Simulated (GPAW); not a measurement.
**A GW run on SrTiO3 (Tausonite) in GPAW, with inputs changed**

A base run on SrTiO3 (Tausonite), then changed inputs.

Method: PBE and many-body steps on it, plane waves, in GPAW 26.7.0.

## 1. Starting point

It takes space group Pm-3m (No. 221, cubic). The conventional cell has a = 3.905 Å, b = 3.905 Å, c = 3.905 Å, α = 90.00°, β = 90.00°, γ = 90.00°. Nearest to Sr lie 12 O at 2.76 Å. Ti has 6 O at 1.95 Å nearest. Nearest to O lie 2 Ti at 1.95 Å and 4 Sr at 2.76 Å. Farther neighbours and most contacts between anions are not listed.

Structure file:

```xyz
5
Lattice="3.9053 0.0000 0.0000 0.0000 3.9053 0.0000 0.0000 0.0000 3.9053" Properties=species:S:1:pos:R:3 pbc="T T T"
Sr    1.9526    1.9526    1.9526
Ti    0.0000    0.0000    0.0000
O     1.9526    0.0000    0.0000
O     0.0000    1.9526    0.0000
O     0.0000    0.0000    1.9526
```

The cell and positions come from the Crystallography Open Database and are kept as given unless a step says otherwise.

## 2. Base

This step: GPAW 26.7.0; G0W0 on PBE, plane waves, PAW.

Now the one-shot GW correction: screening in the RPA, then the self-energy of the levels asked for.

run.py reads:

```python
import json
import numpy as np
from gpaw.mpi import world
from gpaw.response.g0w0 import G0W0

gw = G0W0('full.gpw',
    filename='gw',
    kpts=[0, 9],
    bands=(18, 22),
    ecut=175,
    nbands=313,
    integrate_gamma='WS',
    mpa={'npoles': 4, 'wrange': [0, 40], 'varpi': 20.0, 'eta0': 0.01, 'eta_rest': 1.0, 'alpha': 1})
gw.calculate()
res = {mode: {k: v for k, v in r.items() if k != 'sigma_eskwn'}
       for mode, r in gw.all_results.items()}

if world.rank == 0:
    with open('result.json', 'w') as f:
        json.dump(res, f, default=lambda x: x.tolist())
```

The run is started by

```bash
$ mpirun -n 4 gpaw python run.py
```

Numbers of over 12 decimals in the logs are rounded to 6 here.

Log:

```text
Using integrator: PointIntegrator
FrequencyGridDescriptor(from 0.000+0.010j to 40.000+20.000j eV, 8 points)
Nonperiodic BCs:  [False False False]
Using integrator: PointIntegrator
FrequencyGridDescriptor(from 0.000+0.010j to 40.000+20.000j eV, 8 points)
Nonperiodic BCs:  [False False False]
  ___  _ _ _
 |   || | | |
 | | || | | |
 |__ ||_____|
 |___|

BZ k-points: Symmetries present (total): 48

  [... matrices ...]
64 k-points: 4 x 4 x 4 Monkhorst-Pack grid + [1/8,1/8,1/8]
10 k-points in the irreducible part of the Brillouin zone
       k-points in crystal coordinates                weights
   0:     0.00000000    0.00000000    0.00000000          1/64
   1:     0.25000000    0.00000000    0.00000000          6/64
   2:     0.25000000    0.25000000    0.00000000         12/64
   3:     0.25000000    0.25000000    0.25000000          8/64
   4:     0.50000000    0.00000000    0.00000000          3/64
   5:     0.50000000    0.25000000    0.00000000         12/64
   6:     0.50000000    0.25000000    0.25000000         12/64
   7:     0.50000000    0.50000000    0.00000000          3/64
   8:     0.50000000    0.50000000    0.25000000          6/64
   9:     0.50000000    0.50000000    0.50000000          1/64

Distributing spins, k-points and bands (1 x 2 x 4) over 4 processes
Number of blocks: 1

Quasi particle states:
k-points (IBZ indices): [0, 9]
Band range: (18, 22)
  [... matrices ...]
Computational parameters:
Plane wave cut-off: 175 eV
Number of bands: 313
Coulomb cutoff: None
Broadening: 0.1 eV

fxc modes: GW
Kernel: RPA
Using multipole approximation:
  Number of poles: 4
  Energy range: Re(E[-1]) = 1.470 Hartree
  Imaginary range: Im(E[-1]) = 0.735 Hartree
  Imaginary shift: Im(E[1]) = 0.037 Hartree
  Imaginary Origin shift: Im(E[0])= 0.000 Hartree
Summing all q:

Calculating screened Coulomb potential
No Coulomb truncation
FrequencyGridDescriptor(from 0.000+0.010j to 40.000+20.000j eV, 8 points)
Removing empty qpoint cache files...

Calculating chi0 body with:
    Ground state adapter containing:
    Number of spins: 1
    Number of kpoints: 64
    Number of irreducible kpoints: 10
    Number of completely occupied states: 20
    Number of partially occupied states: 20
    Occupied states memory: 4.21875 M / cpu

    Linear response parametrization:
    q_c: [0.0, 0.0, 0.0]
    Number of frequency points: 8
    Planewave cutoff: 175.0
    Number of bands: 313
    Number of planewaves: 305
    Broadening (eta): 1e-06
    comm.size: 4
    kncomm.size: 4
    blockcomm.size: 1

    Memory estimate of potentially large arrays:
        chi0_wGG: 11.355591 M / cpu
Integrating chi0 body.

Symmetries of q_c:
    Direct symmetries (Uq -> q): 48
    Indirect symmetries (TUq -> q): 0
In total 48 allowed symmetries.

  [... matrices ...]
10 groups of equivalent kpoints. 84.375% reduction.

Integral kind: response function
Integrating chi0 head and wings.

Symmetries of q_c:
    Direct symmetries (Uq -> q): 48
    Indirect symmetries (TUq -> q): 0
In total 48 allowed symmetries.

  [... matrices ...]
10 groups of equivalent kpoints. 84.375% reduction.

Integral kind: response function wings

Calculating chi0 body with:
    Ground state adapter containing:
    Number of spins: 1
    Number of kpoints: 64
    Number of irreducible kpoints: 10
    Number of completely occupied states: 20
    Number of partially occupied states: 20
    Occupied states memory: 4.21875 M / cpu

    Linear response parametrization:
[... the further q-points ...]

Results:
f:      Occupation numbers
eps:     KS-eigenvalues [eV]
vxc:     KS vxc [eV]
exx:     Exact exchange [eV]
sigma:   Self-energies [eV]
dsigma:  Self-energy derivatives
Z:       Renormalization factors
qp:      QP-energies [eV]

k-point 0 (0): (0.000, 0.000, 0.000)                GW
band       f     eps     vxc     exx   sigma  dsigma       Z      qp
                                                                   GW
  18   1.000   6.196 -21.536 -26.320   4.373  -0.363   0.734   5.895
  19   1.000   6.196 -21.536 -26.319   4.373  -0.363   0.734   5.896
  20   0.000   8.446 -20.286 -12.644  -5.527  -0.339   0.747  10.026
  21   0.000   8.446 -20.286 -12.644  -5.527  -0.339   0.747  10.026

k-point 1 (9): (0.500, 0.500, 0.500)                GW
band       f     eps     vxc     exx   sigma  dsigma       Z      qp
                                                                   GW
  18   1.000   6.545 -21.039 -26.052   4.574  -0.378   0.726   6.227
  19   1.000   6.545 -21.039 -26.052   4.574  -0.378   0.726   6.227
  20   0.000  11.051 -23.837 -14.502  -6.828  -0.452   0.689  12.778
  21   0.000  11.051 -23.837 -14.502  -6.828  -0.452   0.689  12.778
```

Run time: 8.1 min. Hardware: 4 MPI ranks of Intel Xeon Platinum 8559C (Emerald Rapids), shared host; peak memory 1.9 GiB; 33 min of CPU time.

Numbers from this step:

| Property | Result |
| --- | --- |
| G0W0 gap on the points computed | 3.799 eV |
| least direct G0W0 gap on the computed points | 4.130 eV |
| Z at the valence top | 0.7260 |
| Z at the conduction bottom | 0.7470 |
| starting gap on the mesh | 1.901 eV |
| k of the valence top | 0.5, 0.5, 0.5 |
| k of the conduction bottom | 0, 0, 0 |

The gap on the mesh goes from 1.90 eV to 3.80 eV, a correction of +1.90 eV.

## 3. Number of poles

Changes to run.py since step 2:

```diff
@@ -12,3 +12,3 @@
     integrate_gamma='WS',
-    mpa={'npoles': 4, 'wrange': [0, 40], 'varpi': 20.0, 'eta0': 0.01, 'eta_rest': 1.0, 'alpha': 1})
+    mpa={'npoles': 2, 'wrange': [0, 30], 'varpi': 20.0, 'eta0': 0.01, 'eta_rest': 1.0, 'alpha': 1})
 gw.calculate()
```

The run is started by

```bash
$ mpirun -n 4 gpaw python run.py
```

Log:

```text
Using integrator: PointIntegrator
FrequencyGridDescriptor(from 0.000+0.010j to 30.000+20.000j eV, 4 points)
Nonperiodic BCs:  [False False False]
Using integrator: PointIntegrator
FrequencyGridDescriptor(from 0.000+0.010j to 30.000+20.000j eV, 4 points)
Nonperiodic BCs:  [False False False]
  ___  _ _ _
 |   || | | |
 | | || | | |
 |__ ||_____|
 |___|

BZ k-points: Symmetries present (total): 48

  [... matrices ...]
64 k-points: 4 x 4 x 4 Monkhorst-Pack grid + [1/8,1/8,1/8]
10 k-points in the irreducible part of the Brillouin zone
       k-points in crystal coordinates                weights
   0:     0.00000000    0.00000000    0.00000000          1/64
   1:     0.25000000    0.00000000    0.00000000          6/64
   2:     0.25000000    0.25000000    0.00000000         12/64
[...]
8:     0.50000000    0.50000000    0.25000000          6/64
   9:     0.50000000    0.50000000    0.50000000          1/64

Distributing spins, k-points and bands (1 x 2 x 4) over 4 processes
Number of blocks: 1

Quasi particle states:
k-points (IBZ indices): [0, 9]
Band range: (18, 22)
  [... matrices ...]
Computational parameters:
Plane wave cut-off: 175 eV
Number of bands: 313
Coulomb cutoff: None
Broadening: 0.1 eV

fxc modes: GW
Kernel: RPA
Using multipole approximation:
  Number of poles: 2
  Energy range: Re(E[-1]) = 1.102 Hartree
  Imaginary range: Im(E[-1]) = 0.735 Hartree
  Imaginary shift: Im(E[1]) = 0.037 Hartree
  Imaginary Origin shift: Im(E[0])= 0.000 Hartree
Summing all q:

Calculating screened Coulomb potential
No Coulomb truncation
FrequencyGridDescriptor(from 0.000+0.010j to 30.000+20.000j eV, 4 points)
Removing empty qpoint cache files...

Calculating chi0 body with:
    Ground state adapter containing:
    Number of spins: 1
[...]
Number of frequency points: 4
    Planewave cutoff: 175.0
    Number of bands: 313
    Number of planewaves: 305
    Broadening (eta): 1e-06
    comm.size: 4
    kncomm.size: 4
    blockcomm.size: 1

    Memory estimate of potentially large arrays:
        chi0_wGG: 5.677795 M / cpu
Integrating chi0 body.

Symmetries of q_c:
    Direct symmetries (Uq -> q): 48
    Indirect symmetries (TUq -> q): 0
In total 48 allowed symmetries.

  [... matrices ...]
10 groups of equivalent kpoints. 84.375% reduction.

Integral kind: response function
Integrating chi0 head and wings.

Symmetries of q_c:
    Direct symmetries (Uq -> q): 48
    Indirect symmetries (TUq -> q): 0
In total 48 allowed symmetries.

  [... matrices ...]
10 groups of equivalent kpoints. 84.375% reduction.

Integral kind: response function wings

Calculating chi0 body with:
    Ground state adapter containing:
    Number of spins: 1
    Number of kpoints: 64
    Number of irreducible kpoints: 10
    Number of completely occupied states: 20
    Number of partially occupied states: 20
    Occupied states memory: 4.21875 M / cpu

    Linear response parametrization:
[... the further q-points ...]

Results:
f:      Occupation numbers
eps:     KS-eigenvalues [eV]
vxc:     KS vxc [eV]
exx:     Exact exchange [eV]
sigma:   Self-energies [eV]
dsigma:  Self-energy derivatives
Z:       Renormalization factors
qp:      QP-energies [eV]

k-point 0 (0): (0.000, 0.000, 0.000)                GW
band       f     eps     vxc     exx   sigma  dsigma       Z      qp
                                                                   GW
  18   1.000   6.196 -21.536 -26.320   4.756  -0.368   0.731   6.176
  19   1.000   6.196 -21.536 -26.319   4.756  -0.368   0.731   6.176
  20   0.000   8.446 -20.286 -12.644  -5.434  -0.331   0.751  10.105
[...]
k-point 1 (9): (0.500, 0.500, 0.500)                GW
band       f     eps     vxc     exx   sigma  dsigma       Z      qp
                                                                   GW
[...]
20   0.000  11.051 -23.837 -14.502  -6.699  -0.423   0.703  12.903
  21   0.000  11.051 -23.837 -14.502  -6.699  -0.423   0.703  12.903
```

The job ended after 4.9 min (4 MPI ranks; peak memory 1.9 GiB).

This step gave:

```yaml
g0w0_gap_on_the_points_computed: 3.598 eV
least_direct_g0w0_gap_on_the_computed_points: 3.929 eV
z_at_the_valence_top: 0.7252
z_at_the_conduction_bottom: 0.7514
starting_gap_on_the_mesh: 1.901 eV
k_of_the_valence_top: 0.5, 0.5, 0.5
k_of_the_conduction_bottom: 0, 0, 0
```

Against G0W0 in GPAW (4×4×4 mesh, 313 bands, screening to 175 eV, multipole), the gap moves by −0.201 eV.

## 4. The runs together

Times are wall times on 4 MPI ranks of Intel Xeon Platinum 8559C (Emerald Rapids), shared host, good to a factor of about two.

```tsv
run	mesh	bands	screening cutoff (eV)	DFT gap (eV)	gap on the mesh (eV)	direct (eV)	time
base	4×4×4	313	175	1.901	3.799	4.130	8.1 min
number of poles	4×4×4	313	175	1.901	3.598	3.929	4.9 min
```

## 5. Results

- base: 3.799 eV
- number of poles: 3.598 eV
- known limits: not at the basis limit; no spin-orbit coupling; coarse k mesh

Number of poles: −0.201 eV against base. Bands and cutoff are finite, so the gap is not at the basis limit. The miss can reach some tenths of an eV and take either sign; the mesh is an error of its own. These stock PAW sets were not made for GW. In the G0W0 runs levels were corrected at 2 k points alone, so a gap called «on the mesh» is the least over those, and an edge elsewhere would be missed. The 4×4×4 mesh is coarse for this cell, which bears on the long-range parts of exchange and screening. This is the ideal cubic cell; many perovskites, halides above all, are cubic only on average, and local tilts or off-centring can widen the gap. The many-body steps are scalar-relativistic: spin-orbit coupling is not in them.

[Paths, hosts, dates, memory and timing lines, banners, echoed tables and standing remarks are left out of the program output.]

[Logs are printed without paths, hosts, clocks, repeated set-up lines and the standing remarks that a program may print on its own settings, such as how far it seeks lower states.]

[Runs of the session that timed out or met a known fault of the program may be left out.]

[Hosts, paths, dates, database ids (printed as entryN), source tags and the programs' standing remarks are cut or masked in the printed files.]
